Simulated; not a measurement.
# Angle-resolved view of the (100) face of rock-salt YSe (8-atom slab), part 3 of 4

How far below the vacuum do the levels of the (100) face of rock-salt YSe (8-atom slab) lie, and where along the normal do they sit?

DFT, LDA, plane-wave PAW, default files, scalar-relativistic (the session's first sound run).

So far, work function, upper face (eV): step 3 (relaxing the atoms) 2.69.

**4. Bands by layer (continued)**

The planar mean, electrostatic potential oscillates, so the rows of the table below give means over windows of 1 Å about each position, cut where the curve ends. Its maxima inside the range that stand out by 2 % of the span (Å: eV): 9.4: -0.210, 12.3: 0.248, 15.1: -0.210. Its minima: 8.2: -13.7, 10.9: -13.9, 13.6: -13.9, 16.4: -13.7.

From the Fermi level. Planar mean, electrostatic potential against z; means over each step:

z (Å), planar mean, electrostatic potential (eV) and a bar from the least value:
```
        0        2.7 ##############################
        1        2.7 ##############################
        2        2.7 ##############################
        3        2.7 ##############################
        4        2.7 ##############################
        5        2.7 ##############################
        6        2.3 #############################
        7       -2.2 ####################
        8      -12.1 
        9       -4.2 ################
       10       -4.9 ###############
       11      -12.3 
       12       -1.8 #####################
       13       -6.7 ###########
       14      -11.4 ##
       15       -1.4 ######################
       16       -9.6 ######
       17       -8.6 #######
       18        1.0 ###########################
       19        2.6 ##############################
       20        2.7 ##############################
       21        2.7 ##############################
       22        2.7 ##############################
       23        2.7 ##############################
       24        2.7 ##############################
```

Shapes are the site's partial DOS without matrix elements, which overweights lines from ligand s bands. Intensity against emission energy less the core level's binding energy, zero at the Fermi level; read off at these points; values in % of the unpolarised maximum:

```
emission energy less the core level's binding energy (eV)  Se K-beta valence  Se K-beta valence, E along x  Se K-beta valence, E along y  Se K-beta valence, E along z  Se L3-N1  Y L-beta2
                                                    -25.0               1.43                          1.46                          1.46                          1.38      1.13       1.21
                                                    -24.0               2.09                          2.14                          2.14                          1.98      2.19       2.07
                                                    -23.0               1.99                          2.05                          2.05                          1.88      1.84       1.91
                                                    -22.0               1.44                          1.48                          1.48                          1.38      1.41       1.31
                                                    -21.0               1.17                          1.19                          1.19                          1.13      1.55       1.18
                                                    -20.0               1.10                          1.11                          1.11                          1.07      2.01       1.30
                                                    -19.0               1.14                          1.15                          1.15                          1.11      2.88       1.59
                                                    -18.0               1.24                          1.26                          1.26                          1.22      4.59       2.15
                                                    -17.0               1.41                          1.42                          1.42                          1.38      8.54       3.34
                                                    -16.0               1.65                          1.67                          1.67                          1.62      20.8       6.43
                                                    -15.0               1.98                          2.00                          2.00                          1.94      67.2       14.8
                                                    -14.0               2.40                          2.43                          2.43                          2.34      92.6       18.4
                                                    -13.0               2.96                          3.00                          3.00                          2.88      31.9       9.42
                                                    -12.0               3.80                          3.86                          3.86                          3.68      11.4       5.50
                                                    -11.0               5.09                          5.18                          5.18                          4.91      5.65       4.76
                                                    -10.0               7.21                          7.36                          7.36                          6.90      3.38       5.38
                                                     -9.0               11.0                          11.3                          11.3                          10.4      2.27       7.35
                                                     -8.0               18.7                          19.4                          19.4                          17.5      1.71       12.2
                                                     -7.0               35.9                          37.3                          37.3                          33.0      1.59       26.2
                                                     -6.0               66.3                          68.7                          68.7                          61.7      2.15       56.0
                                                     -5.0               95.8                          97.0                          97.0                          93.5      2.22       91.9
                                                     -4.7               99.6                          99.5                          99.5                          99.8      2.09       98.9
                                                     -4.6               99.9                          99.3                          99.3                           101      2.03       99.8
                                                     -4.4               98.9                          97.3                          97.3                           102      1.90       98.9
                                                     -4.0               90.5                          87.3                          87.3                          97.0      1.57       87.3
                                                     -3.0               51.8                          49.3                          49.3                          56.7     0.825       46.7
                                                     -2.0               26.3                          25.3                          25.3                          28.2     0.572       50.7
                                                     -1.0               15.9                          15.4                          15.4                          16.7     0.568       80.0
                                                      0.0               10.6                          10.3                          10.3                          10.8     0.558       69.5
                                                      1.0               6.86                          6.71                          6.71                          7.00     0.340       25.2
```

Shapes are the site's partial DOS without matrix elements, which overweights lines from ligand s bands. Emission peaks, by row:

```
                        line  energy (eV)  height (%)
           Se K-beta valence         -4.6         100
Se K-beta valence, E along x         -4.7       99.59
Se K-beta valence, E along y         -4.7       99.59
Se K-beta valence, E along z         -4.4       102.2
                    Se L3-N1        -14.3         100
                   Y L-beta2        -14.3       19.51
                   Y L-beta2        -4.55         100
                   Y L-beta2         -0.6       85.26
```

The spectra weight each projected shell by its atomic cross section (Dirac–Hartree–Slater) and angular factor, for unpolarised light with the analyser at 90° from the beam. Broadening, on top of any smearing of the DOS itself: a Gaussian of 0.6 eV and a Lorentzian of 0.05 eV plus 0.03 times the binding energy (full widths), Fermi edge at 300 K. Each atom is damped by exp[−depth/(λ cos θ)], θ = 45° from the normal, λ from the universal curve. Curves are cut 10 eV under the photon energy, above any shell that the free atom's threshold puts out of reach, or at the lower edge of the window: 11.2 eV at 21.2 eV, 25.8 eV at 60 eV, 25.8 eV at 900 eV, 25.8 eV at 1486.7 eV and 25.8 eV at 5414.7 eV. A star in tables and legends marks shells that hold the states left over by the projection (0.5 % of the filled ones), a stand-in for orbitals that the files don't project on. Dipole terms alone, which is rough above 3 keV; no background, satellites or final-state effects.

How the area divides among the shells (%):

```
shell  21.2 eV  60 eV  900 eV  1486.7 eV  5414.7 eV
Se 4s      0.0   13.2     9.5       10.7       19.1
Se 4p     57.3   12.1    18.4       17.6       13.9
 Y 4p      0.0   66.3    64.2       66.4       64.8
 Y 4d     42.6    7.5     7.4        4.7        1.2
```

Cross sections used, in Mb an electron:

```
shell  21.2 eV  60 eV  900 eV  1486.7 eV  5414.7 eV
Se 4s        -  0.091  0.0026     0.0011     8.1e-5
Se 4p      2.0  0.044  0.0020     6.9e-4     2.4e-5
 Y 4p        -   0.17  0.0055     0.0021     8.9e-5
 Y 4d      4.2  0.040  0.0017     4.0e-4     4.7e-6
```

Regions along c: top from 15.2 to 20.7 Å, middle from 10.8 to 13.8 Å.

States with weight above 0.08 nearest the zero at (½,0) of the zone, within the window kept, -6.7 to 1.3 eV (levels that the program groups as degenerate share a row):

```
E (eV)  weight, total  weight, top  weight, middle
 -5.38           2.00         0.07            1.09
 -4.94           2.00         0.38            0.52
 -4.81           2.00         0.14            0.91
 -4.51           2.00         0.91            0.12
 -4.27           2.00         0.68            0.33
 -3.61           2.00         0.84            0.09
 -1.87           2.00         0.34            0.65
 -0.27           2.00         0.59            0.42
```

States with weight above 0.08 nearest the zero at Γ of the zone, within the window kept, -6.7 to 1.3 eV (levels that the program groups as degenerate share a row):

```
E (eV)  weight, total  weight, top  weight, middle
 -1.69           1.00         0.31            0.14
 -0.94           1.00         0.36            0.20
 -0.39           1.00         0.19            0.34
  0.01           2.00         0.33            0.68
  0.20           1.00         0.36            0.14
  0.59           1.00         0.13            0.41
  0.72           1.00         0.13            0.40
  0.86           1.00         0.41            0.04
  0.88           1.00         0.30            0.18
  1.23           2.00         0.64            0.33
```

States with weight above 0.08 nearest the zero at (0,½) of the zone, within the window kept, -6.7 to 1.3 eV (levels that the program groups as degenerate share a row):

```
E (eV)  weight, total  weight, top  weight, middle
 -6.69           2.00         0.13            0.94
 -6.07           2.00         0.79            0.19
 -4.96           2.00         0.02            1.06
 -4.88           2.00         0.22            0.79
 -4.46           2.00         0.98            0.01
 -4.22           2.00         0.82            0.17
  0.52           2.00         0.71            0.22
```

States with weight above 0.08 nearest the zero at (½,½) of the zone, within the window kept, -6.7 to 1.3 eV (levels that the program groups as degenerate share a row):

```
E (eV)  weight, total  weight, top  weight, middle
 -6.69           2.00         0.13            0.94
 -6.07           2.00         0.79            0.19
 -4.96           2.00         0.02            1.06
 -4.88           2.00         0.22            0.79
 -4.46           2.00         0.98            0.01
 -4.22           2.00         0.82            0.17
  0.52           2.00         0.71            0.22
```

The largest force component on a free atom is 0.029 eV/Å, so the atoms are at rest for these settings too. At the Fermi level the DOS is 5.27 states/eV a cell, and on the broadened curves Y 4d holds 83 % of the total there.

The run (SCF, states at listed k-points, fields at the nuclei and DOS, LDA, YSe, 8 atoms, k-mesh 10×10×1, cutoff 420 eV) took 14 s on 4 threads of Intel Xeon Platinum 8581C at 2.10GHz (Emerald Rapids), shared host.

(Part 3 of 4 ends here.)

[Logs are printed without paths, hosts, clocks, repeated set-up lines and the standing remarks that a program may print on its own settings, such as how far it seeks lower states.]

[Hosts, paths, dates, database ids (printed as entryN), source tags and the programs' standing remarks are cut or masked in the printed files.]

[Maps of the electrostatic potential energy from the program leave out the sawtooth potential of an applied field or a dipole correction, so their vacuum need not be flat; work functions include it.]
